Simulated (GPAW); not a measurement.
# BaO (P6_3/mmc): G0W0 with GPAW, start to end

How does a plane-wave GW calculation on BaO (P6_3/mmc) run from the first input to the gap?

Calculated with GPAW 26.7.0; LDA and many-body steps on it, plane waves.

### 1. Starting point

It takes space group P6_3/mmc (No. 194, hexagonal). The conventional cell has a = 3.819 Å, b = 3.819 Å, c = 6.654 Å, α = 90.00°, β = 90.00°, γ = 120.00°. Nearest to Ba lie 6 O at 2.76 Å. O has 6 Ba at 2.76 Å nearest. Farther neighbours and most contacts between anions are not listed.

The cell and positions are those that the Materials Project relaxed with its own functionals (PBE, PBE+U or r2SCAN), kept fixed. This is not the form that BaO usually takes at ambient conditions. Spin-orbit coupling is left out unless a step names it.

### 2. Ground state

This step: GPAW 26.7.0; DFT, LDA, plane waves, PAW.

The ground-state density comes first.

Contents of run.py:

```python
import json
import numpy as np
from gpaw.mpi import world
from ase import Atoms
from gpaw import GPAW, PW, FermiDirac

atoms = Atoms(['Ba', 'Ba', 'O', 'O'],
    cell=[[3.8186334614, 0.0000000000, 0.0000000000],
      [-1.9093167307, 3.3070335853, 0.0000000000],
      [0.0000000000, 0.0000000000, 6.6541991900]],
    scaled_positions=[[0.3333333333, 0.6666666667, 0.2500000000],
      [0.6666666667, 0.3333333333, 0.7500000000],
      [0.0000000000, 0.0000000000, 0.5000000000],
      [0.0000000000, 0.0000000000, 0.0000000000]],
    pbc=(True, True, True))
calc = GPAW(mode=PW(600),
    xc='LDA',
    kpts={'size': (6, 6, 4), 'gamma': True},
    occupations=FermiDirac(0.001),
    nbands=-8,
    convergence={'density': 1e-6, 'bands': -3},
    maxiter=100,
    txt='gs.txt')
atoms.calc = calc
res = {'energy': atoms.get_potential_energy()}
kpts = calc.get_ibz_k_points()
res['kpts'] = kpts
res['eigenvalues'] = [calc.get_eigenvalues(kpt=k) for k in range(len(kpts))]
res['n_electrons'] = calc.get_number_of_electrons()
calc.write('gs.gpw')

if world.rank == 0:
    with open('result.json', 'w') as f:
        json.dump(res, f, default=lambda x: x.tolist())
```

On the command line:

```console
> mpirun -n 4 gpaw python run.py
```

Numbers of over 12 decimals in the logs are rounded to 6 here.

Output:

```text
__  _  _
 | _ |_)|_||  |
 |__||  | ||/\| - 26.7.0

Input parameters:
  mode=PW(ecut=600.0),
  convergence={'density': 1e-06, 'bands': -3},
  kpts=MonkhorstPack(size=(6, 6, 4), gamma=True),
  maxiter=100,
  nbands=-8,
  occupations=Occupations(name='fermi-dirac', width=0.001, fixmagmom=False),
  xc=XC(name='LDA')
  [... matrices ...]
Diagonalizing LCAO Hamiltonian
Converting LCAO to pw mode

             Ba

       O
         Ba

       O

Atoms  # Å, Bohr magnetons
|   | symbol |         x |        y |        z |    initial magnetic moments |
| 0 |     Ba | -0.000000 | 2.204689 | 1.663550 | ( 0.0000,  0.0000,  0.0000) |
| 1 |     Ba |  1.909317 | 1.102345 | 4.990649 | ( 0.0000,  0.0000,  0.0000) |
| 2 |      O |  0.000000 | 0.000000 | 3.327100 | ( 0.0000,  0.0000,  0.0000) |
| 3 |      O |  0.000000 | 0.000000 | 0.000000 | ( 0.0000,  0.0000,  0.0000) |

Unit cell  # Å
| periodic |         x |        y |        z |  lengths |     angles |
|      yes |  3.818633 | 0.000000 | 0.000000 | 3.818633 |  90.000000 |
|      yes | -1.909317 | 3.307034 | 0.000000 | 3.818633 |  90.000000 |
|      yes |  0.000000 | 0.000000 | 6.654199 | 6.654199 | 120.000000 |

Number of symmetries: 12
Symmetry operations  # r_c * U_cc + t_c -> r_c
|    | kind |            matrix            |
|  0 |  σ   |  1, 1, 0,  0,-1, 0,  0, 0, 1 |
|  1 |  S6  |  1, 1, 0, -1, 0, 0,  0, 0,-1 |
|  2 |  E   |  1, 0, 0,  0, 1, 0,  0, 0, 1 |
|  3 |  C2  |  1, 0, 0, -1,-1, 0,  0, 0,-1 |
|  4 |  C2  |  0, 1, 0,  1, 0, 0,  0, 0,-1 |
|  5 |  C3  |  0, 1, 0, -1,-1, 0,  0, 0, 1 |
|  6 |  S6  |  0,-1, 0,  1, 1, 0,  0, 0,-1 |
|  7 |  σ   |  0,-1, 0, -1, 0, 0,  0, 0, 1 |
|  8 |  σ   | -1, 0, 0,  1, 1, 0,  0, 0, 1 |
|  9 |  i   | -1, 0, 0,  0,-1, 0,  0, 0,-1 |
| 10 |  C3  | -1,-1, 0,  1, 0, 0,  0, 0, 1 |
| 11 |  C2  | -1,-1, 0,  0, 1, 0,  0, 0,-1 |

BZ-sampling:
  Number of BZ points: 144
  Number of IBZ points: 24

  Monkhorst-Pack size: [6, 6, 4]
  Monkhorst-Pack shift: [0.083333, 0.083333, 0.125]

K-points  # in reciprocal-cell coordinates
|     |                                coordinates |     weight |
|   0 | (  0.00000000,   0.00000000,   0.00000000) | 0.00694444 |
|   1 | (  0.00000000,   0.00000000,   0.25000000) | 0.01388889 |
|   2 | (  0.00000000,   0.00000000,   0.50000000) | 0.00694444 |
|   3 | (  0.16666667,   0.00000000,  -0.25000000) | 0.04166667 |
|   4 | (  0.16666667,   0.00000000,   0.00000000) | 0.04166667 |
|   5 | (  0.16666667,   0.00000000,   0.25000000) | 0.04166667 |
|   6 | (  0.16666667,   0.00000000,   0.50000000) | 0.04166667 |
|   7 | (  0.33333333,  -0.16666667,   0.00000000) | 0.04166667 |
|   8 | (  0.33333333,  -0.16666667,   0.25000000) | 0.08333333 |
|   9 | (  0.33333333,  -0.16666667,   0.50000000) | 0.04166667 |
| ... |                                            |            |
|  23 | (  0.50000000,   0.50000000,   0.50000000) | 0.02083333 |

Plane wave coefficients: 2834
Cutoff: 600.0 eV

Spin-components: 1 (collinear spins)
Bands:           24
Projectors:      22
Spin-degeneracy: 2
Datatype:        complex128

  Storage: CPU
  Wave functions: 26_072_064 bytes (6_518_016 per core)
  Projectors: 26_072_064 bytes (6_518_016 per core)
  [... matrices ...]
Parallelization:
  kpt:    4
  domain: 1
  band:   1

Density:
  Valence electrons: 32.0
  Components: 1
  Grid points: [24 24 40]
  Charge: 0.0  # |e|

Potential:
  Grid points: [24 24 40]

species:
  Ba:
    name:    Barium
    Z:       56.0
    valence: 10
    core:    46
    charge:  0.0  # [|e|]
    compensation charges:
      type: gauss
      rc: 0.37  # [Å]
      lmax: 2
    cutoffs:
      filter: 2.06  # [Å]
      core: 2.33  # [Å]
    projectors
    | kind |    occ | energy [eV] | rcut [Å] |
    |   5s |  2.000 |     -33.774 |    1.164 |
    |   6s |  2.000 |      -3.346 |    1.164 |
    |   5p |  6.000 |     -18.813 |    1.164 |
    |    p |        |       0.000 |    1.164 |
    |    d |        |       0.000 |    1.164 |
    |    d |        |      27.211 |    1.164 |

    Using partial waves for Ba as LCAO basis

  O:
    name:    Oxygen
    Z:       8.0
    valence: 6
    core:    2
    charge:  0.0  # [|e|]
    compensation charges:
      type: gauss
      rc: 0.21  # [Å]
      lmax: 2
    cutoffs:
      filter: 1.17  # [Å]
      core: 0.83  # [Å]
    projectors
    | kind |    occ | energy [eV] | rcut [Å] |
    |   2s |  2.000 |     -23.752 |    0.688 |
    |   2p |  4.000 |      -9.195 |    0.598 |
    |    s |        |       3.459 |    0.688 |
    |    p |        |      18.016 |    0.598 |
    |    d |        |       0.000 |    0.619 |

    Using partial waves for O as LCAO basis

Reference energy: -446271.363242  # eV

eigensolver:
  PPCG
  Converge bands: -3
  niter=2

density mixing:
  MSR1-Mixer
  Pratt-step length: 0.05
  Maximum mixing coefficient: 0.75
  Old densities: 10
  SVD Regularization: 0.005
  Good broyden scale: 1.0
  Trust region scale: 1.0
  Backstep threshold: 4.0
  History deletion threshold: 6.0
  Fourier metric: weight=20.0, sigma=0.015

occupation numbers:
  Fermi-Dirac:
    width: 0.0010  # eV

poisson solver:
  ecut: 4800.0  # eV

xc functional:
  name: None

Initialization done in: 0.858 s

convergence criteria:
- Maximum integral of absolute [dens]ity change: 1e-06 electrons / valence electron
- Maximum [total energy] change in last 3 cyles: 0.0005 eV / valence electron
- Maximum integral of absolute [eigenst]ate change: 4e-08 eV^2 / valence electron
maximum number of iterations: 100

SCF iterations
|iter     |     time |      energy | eigst |  dens |
|iter:   1|  |  -30.176180 | +1.83 |       |
|iter:   2|  |  -29.083119 | +0.37 | -0.90 |
|iter:   3|  |  -26.626234 | -0.56 | -0.96 |
|iter:   4|  |  -26.511409 | -1.47 | -1.37 |
|iter:   5|  |  -26.473066 | -2.03 | -1.62 |
|iter:   6|  |  -26.471979 | -2.82 | -2.42 |
|iter:   7|  |  -26.472119c| -3.17 | -2.80 |
|iter:   8|  |  -26.471951c| -4.06 | -3.13 |
|iter:   9|  |  -26.471947c| -5.30 | -3.60 |
|iter:  10|  |  -26.471946c| -5.95 | -4.12 |
|iter:  11|  |  -26.471946c| -6.81 | -4.87 |
|iter:  12|  |  -26.471946c| -7.18 | -5.40 |
|iter:  13|  |  -26.471946c| -7.82c| -6.18c|

Converged in 13 steps
SCF loop duration: 8.315 s (0.640 s/step)
Energy contributions relative to reference atoms: (reference = -446271.363242)
  [... matrices ...]
Energy contributions:
  Kinetic:          17.947723
  Coulomb:         -14.018459
  Zero:              0.220857
  External:          0.000000
  Xc:              -30.622068
  Entropy:          -0.000000
  Spinorbit:         0.000000
  ----------------------------
  Free energy:     -26.471946
  Extrapolated:    -26.471946

dipole moment: (-10.717835, -18.563835, -18.676474)  # |e|*Ang

Fermi level: 7.380
Eigenvalues  # (at kpt = [0.000, 0.000, 0.000])
| band index |      eig [eV] | occ [0-2] |
|          0 |       -19.004 |     2.000 |
|        ... |               |           |
|          8 |        -3.405 |     2.000 |
|          9 |        -3.371 |     2.000 |
|         10 |         4.727 |     2.000 |
|         11 |         5.918 |     2.000 |
|         12 |         5.918 |     2.000 |
|         13 |         6.040 |     2.000 |
|         14 |         6.040 |     2.000 |
|         15 |         6.910 |     2.000 |
|         16 |         9.842 |     0.000 |
|         17 |        10.720 |     0.000 |
|         18 |        10.970 |     0.000 |
|         19 |        12.021 |     0.000 |
|         20 |        12.021 |     0.000 |
|         21 |        13.226 |     0.000 |
|         22 |        13.226 |     0.000 |
|         23 |        13.956 |     0.000 |

Gap: 2.300 eV
Transition (v -> c):
  (s=0, k=0, n=15, [0.00, 0.00, 0.00]) -> (s=0, k=21, n=16, [0.50, 0.50, 0.00])
Direct/indirect transitions are different
Direct gap: 2.367 eV
Transition at: (s=0, k=21, n=15, [0.50, 0.50, 0.00])
# Writing to gs.gpw (mode='')
  [... matrices ...]
```

Elapsed: 11 s, on 4 MPI ranks of Arm Neoverse V2, shared host; peak memory 0.74 GiB; 42 s of CPU time.

This step gave:

* total energy: -26.47 eV
* gap: 2.300 eV
* k of the valence top: 0, 0, 0
* k of the conduction bottom: 0.5, 0.5, 0
* least direct gap: 2.367 eV

The gap is indirect, with the least direct gap 0.07 eV higher.

### 3. Empty states on the mesh, 3×3×2 mesh, 396 bands

The sums over transitions need many empty states on a uniform mesh; this step solves for them.

Contents of run.py:

```python
import json
import numpy as np
from gpaw.mpi import world
from gpaw import GPAW

calc = GPAW('gs.gpw').fixed_density(kpts={'size': (3, 3, 2), 'gamma': True},
    parallel={'domain': 1, 'band': 1},
    txt='nscf.txt')
calc.diagonalize_full_hamiltonian(nbands=396)
calc.write('full.gpw', mode='all')
res = {}
kpts = calc.get_ibz_k_points()
res['kpts'] = kpts
res['eigenvalues'] = [calc.get_eigenvalues(kpt=k) for k in range(len(kpts))]
res['n_electrons'] = calc.get_number_of_electrons()

if world.rank == 0:
    with open('result.json', 'w') as f:
        json.dump(res, f, default=lambda x: x.tolist())
```

On the command line:

```console
> mpirun -n 4 gpaw python run.py
```

Output:

```text
Diagonalizing LCAO Hamiltonian
Converting LCAO to pw mode
convergence criteria:
- Maximum integral of absolute [eigenst]ate change: 4e-08 eV^2 / valence electron
maximum number of iterations: 100

SCF iterations
|iter     |     time |      energy | eigst |  dens |
|iter:   1|  |             | +1.73 |       |
|iter:   2|  |             | +0.18 |       |
|iter:   3|  |             | -1.00 |       |
[...]
|iter:  20|  |             | -7.17 |       |
|iter:  21|  |             | -7.36 |       |
|iter:  22|  |             | -7.47c|       |
SCF steps: 22
  __  _  _
 | _ |_)|_||  |
 |__||  | ||/\| - 26.7.0

Input parameters:
  mode=PW(ecut=600.0),
  convergence={'density': 1e-06, 'bands': -3},
  gpts=array([24, 24, 40]),
  kpts=MonkhorstPack(size=(3, 3, 2), gamma=True),
  maxiter=100,
  nbands=24,
  occupations=Occupations(name='fermi-dirac', width=0.001, fixmagmom=False),
  parallel={'domain': 1, 'band': 1},
  xc=XC(name='LDA')
Matrix size: 2829x2829
# Writing to full.gpw (mode='all')
  [... matrices ...]

timing:  # [seconds]
  Total: 40.460  # ━━━━━━━━━━━━━━━━━━━━━━━━━━━━━━━━━━━━━━━━━━━━━━━━━━━━━━━━━━
```

It took 46 s on 4 MPI ranks; peak memory 2.7 GiB; 3.1 min of CPU time.

This step gave:

- gap: 2.568 eV
- k of the valence top: 0, 0, 0
- k of the conduction bottom: 0.3333, 0, 0
- least direct gap: 2.715 eV
- k points computed: 6
- lowest point of the top converged band, above the valence top: 146.4272 eV

On this mesh the gap is 2.568 eV. The earlier step found 2.300 eV, so this mesh misses an edge.

### 4. Screening and self-energy, 3×3×2 mesh, 179 bands, screening to 96 eV

Now the one-shot GW correction: screening in the RPA, then the self-energy of the levels asked for.

This step: G0W0 on LDA, plane waves, PAW.

Contents of run.py:

```python
import json
import numpy as np
from gpaw.mpi import world
from gpaw.response.g0w0 import G0W0

gw = G0W0('full.gpw',
    filename='gw',
    kpts=[0, 2],
    bands=(14, 18),
    ecut=96,
    nbands=179,
    integrate_gamma='WS',
    ppa=True)
gw.calculate()
res = {mode: {k: v for k, v in r.items() if k != 'sigma_eskwn'}
       for mode, r in gw.all_results.items()}

if world.rank == 0:
    with open('result.json', 'w') as f:
        json.dump(res, f, default=lambda x: x.tolist())
```

On the command line:

```console
> mpirun -n 4 gpaw python run.py
```

Output:

```text
Using integrator: PointIntegrator
FrequencyGridDescriptor(from 0.000+0.000j to 0.000+27.211j eV, 2 points)
Nonperiodic BCs:  [False False False]
Using integrator: PointIntegrator
FrequencyGridDescriptor(from 0.000+0.000j to 0.000+27.211j eV, 2 points)
Nonperiodic BCs:  [False False False]
  ___  _ _ _
 |   || | | |
 | | || | | |
 |__ ||_____|
 |___|

BZ k-points: Symmetries present (total): 12

  [... matrices ...]
18 k-points: 3 x 3 x 2 Monkhorst-Pack grid + [0.000000,0.000000,1/4]
6 k-points in the irreducible part of the Brillouin zone
       k-points in crystal coordinates                weights
   0:     0.00000000    0.00000000    0.00000000          1/18
   1:     0.00000000    0.00000000    0.50000000          1/18
   2:     0.33333333    0.00000000    0.00000000          6/18
   3:     0.33333333    0.00000000    0.50000000          6/18
   4:     0.33333333    0.33333333    0.00000000          2/18
   5:     0.33333333    0.33333333    0.50000000          2/18

Distributing spins, k-points and bands (1 x 2 x 4) over 4 processes
Number of blocks: 1

Quasi particle states:
k-points (IBZ indices): [0, 2]
Band range: (14, 18)
  [... matrices ...]
Computational parameters:
Plane wave cut-off: 96 eV
Number of bands: 179
Coulomb cutoff: None
Broadening: 0.1 eV

fxc modes: GW
Kernel: RPA
Using Godby-Needs plasmon-pole approximation:
  Fitting energy: i*E0, E0 = 1.000 Hartree
Summing all q:

Calculating screened Coulomb potential
No Coulomb truncation
FrequencyGridDescriptor(from 0.000+0.000j to 0.000+27.211j eV, 2 points)
Removing empty qpoint cache files...

Calculating chi0 body with:
    Ground state adapter containing:
    Number of spins: 1
    Number of kpoints: 18
    Number of irreducible kpoints: 6
    Number of completely occupied states: 16
    Number of partially occupied states: 16
    Occupied states memory: 5.625 M / cpu

    Linear response parametrization:
    q_c: [0.0, 0.0, 0.0]
    Number of frequency points: 2
    Planewave cutoff: 96.0
    Number of bands: 179
    Number of planewaves: 161
    Broadening (eta): 1e-06
    comm.size: 4
    kncomm.size: 4
    blockcomm.size: 1

    Memory estimate of potentially large arrays:
        chi0_wGG: 0.791046 M / cpu
Integrating chi0 body.

Symmetries of q_c:
    Direct symmetries (Uq -> q): 12
    Indirect symmetries (TUq -> q): 0
In total 12 allowed symmetries.

  [... matrices ...]
6 groups of equivalent kpoints. 66.666667% reduction.

Integral kind: response function
Integrating chi0 head and wings.

Symmetries of q_c:
    Direct symmetries (Uq -> q): 12
    Indirect symmetries (TUq -> q): 0
In total 12 allowed symmetries.

  [... matrices ...]
6 groups of equivalent kpoints. 66.666667% reduction.

Integral kind: response function wings

Calculating chi0 body with:
    Ground state adapter containing:
    Number of spins: 1
    Number of kpoints: 18
    Number of irreducible kpoints: 6
    Number of completely occupied states: 16
    Number of partially occupied states: 16
    Occupied states memory: 5.625 M / cpu

[... the further q-points ...]

Results:
f:      Occupation numbers
eps:     KS-eigenvalues [eV]
vxc:     KS vxc [eV]
exx:     Exact exchange [eV]
sigma:   Self-energies [eV]
dsigma:  Self-energy derivatives
Z:       Renormalization factors
qp:      QP-energies [eV]

k-point 0 (0): (0.000, 0.000, 0.000)                GW
band       f     eps     vxc     exx   sigma  dsigma       Z      qp
                                                                   GW
  14   1.000   6.040 -18.847 -23.913   4.554  -0.332   0.751   5.656
  15   1.000   6.910 -19.995 -24.660   4.366  -0.320   0.757   6.683
  16   0.000   9.842 -11.048  -6.228  -3.828  -0.186   0.843  10.679
  17   0.000  10.720 -12.889  -8.188  -3.440  -0.219   0.820  11.754

k-point 1 (2): (0.333, 0.000, 0.000)                GW
band       f     eps     vxc     exx   sigma  dsigma       Z      qp
                                                                   GW
  14   1.000   6.481 -19.472 -24.278   4.364  -0.318   0.759   6.145
  15   1.000   6.762 -19.959 -24.688   4.385  -0.320   0.758   6.500
  16   0.000   9.477 -10.801  -5.919  -3.827  -0.186   0.844  10.367
  17   0.000  11.606 -13.793  -8.873  -3.529  -0.215   0.823  12.751
```

It took 27 s on 4 MPI ranks; peak memory 1.5 GiB; 1.8 min of CPU time.

Numbers from this step:

```yaml
g0w0_gap_on_the_points_computed: 3.684 eV
least_direct_g0w0_gap_on_the_computed_points: 3.867 eV
z_at_the_valence_top: 0.7573
z_at_the_conduction_bottom: 0.8435
starting_gap_on_the_mesh: 2.568 eV
k_of_the_valence_top: 0, 0, 0
k_of_the_conduction_bottom: 0.3333, 0, 0
```

The gap on the mesh goes from 2.57 eV to 3.68 eV, a correction of +1.12 eV. The start differs from the 2.30 eV found before because the two sample other k points.

Limits: finite bands, cutoff and mesh; no spin-orbit coupling; coarse k mesh. v1 is the top filled band, c1 the lowest empty one. The levels before and after the correction (eV, zero at the valence-band top of each column):

```
           conduction bottom  valence top
Kohn-Sham               2.57         0.00
     G0W0               3.68         0.00
```

```
                    level  energy (eV)
Kohn-Sham            Γ v2       -0.869
Kohn-Sham            Γ v1        0.000
Kohn-Sham            Γ c1        2.932
Kohn-Sham            Γ c2        3.810
Kohn-Sham  (0.333 0 0) v2       -0.428
Kohn-Sham  (0.333 0 0) v1       -0.148
Kohn-Sham  (0.333 0 0) c1        2.568
Kohn-Sham  (0.333 0 0) c2        4.697
     G0W0            Γ v2       -1.027
     G0W0            Γ v1        0.000
     G0W0            Γ c1        3.996
     G0W0            Γ c2        5.071
     G0W0  (0.333 0 0) v2       -0.538
     G0W0  (0.333 0 0) v1       -0.183
     G0W0  (0.333 0 0) c1        3.684
     G0W0  (0.333 0 0) c2        6.068
```

### 5. Where the time went

Times are wall times on 4 MPI ranks of Arm Neoverse V2, shared host, good to a factor of about two.

```
                     step  time  share  memory (GiB)
             ground state  11 s   13 %          0.74
 empty states on the mesh  46 s   55 %           2.7
screening and self-energy  27 s   32 %           1.5
```

### 6. Results

```json
{"LDA gap": "2.30 eV, indirect", "G0W0 gap on the mesh": "3.68 eV", "G0W0 gap over the zone (rigid shift)": "3.42 eV", "GW settings": "3×3×2 mesh, 179 bands, screening to 96 eV, Godby-Needs plasmon pole", "known limits": "not at the basis limit; no spin-orbit coupling; coarse k mesh"}
```

In words: G0W0 moves the gap on the mesh from 2.57 eV to 3.68 eV (+1.12 eV), with Z of 0.76 and 0.84 at the edges. The mesh misses the band edges by 0.27 eV in all; a rigid shift gives 3.42 eV for the zone. Only 2 of the mesh's irreducible points were corrected, so a valley elsewhere could overtake. The dearest step here is «empty states on the mesh». Bands and cutoff are finite, so the gap is not at the basis limit. The miss can reach some tenths of an eV and take either sign; the mesh is an error of its own. These stock PAW sets were not made for GW. In the G0W0 run levels were corrected at 2 k points alone, so a gap called «on the mesh» is the least over those, and an edge elsewhere would be missed. A denser mesh or path gives a starting gap of 2.30 eV: the GW mesh misses a band edge, so its gaps are not the fundamental one. The 3×3×2 mesh is coarse for this cell, which bears on the long-range parts of exchange and screening. The many-body steps are scalar-relativistic: spin-orbit coupling is not in them.

[Paths, hosts, dates, memory and timing lines, banners, echoed tables and standing remarks are left out of the program output.]

[Logs are printed without paths, hosts, clocks, repeated set-up lines and the standing remarks that a program may print on its own settings, such as how far it seeks lower states.]

[Runs of the session that timed out or met a known fault of the program may be left out.]

[Hosts, paths, dates, database ids (printed as entryN), source tags and the programs' standing remarks are cut or masked in the printed files.]
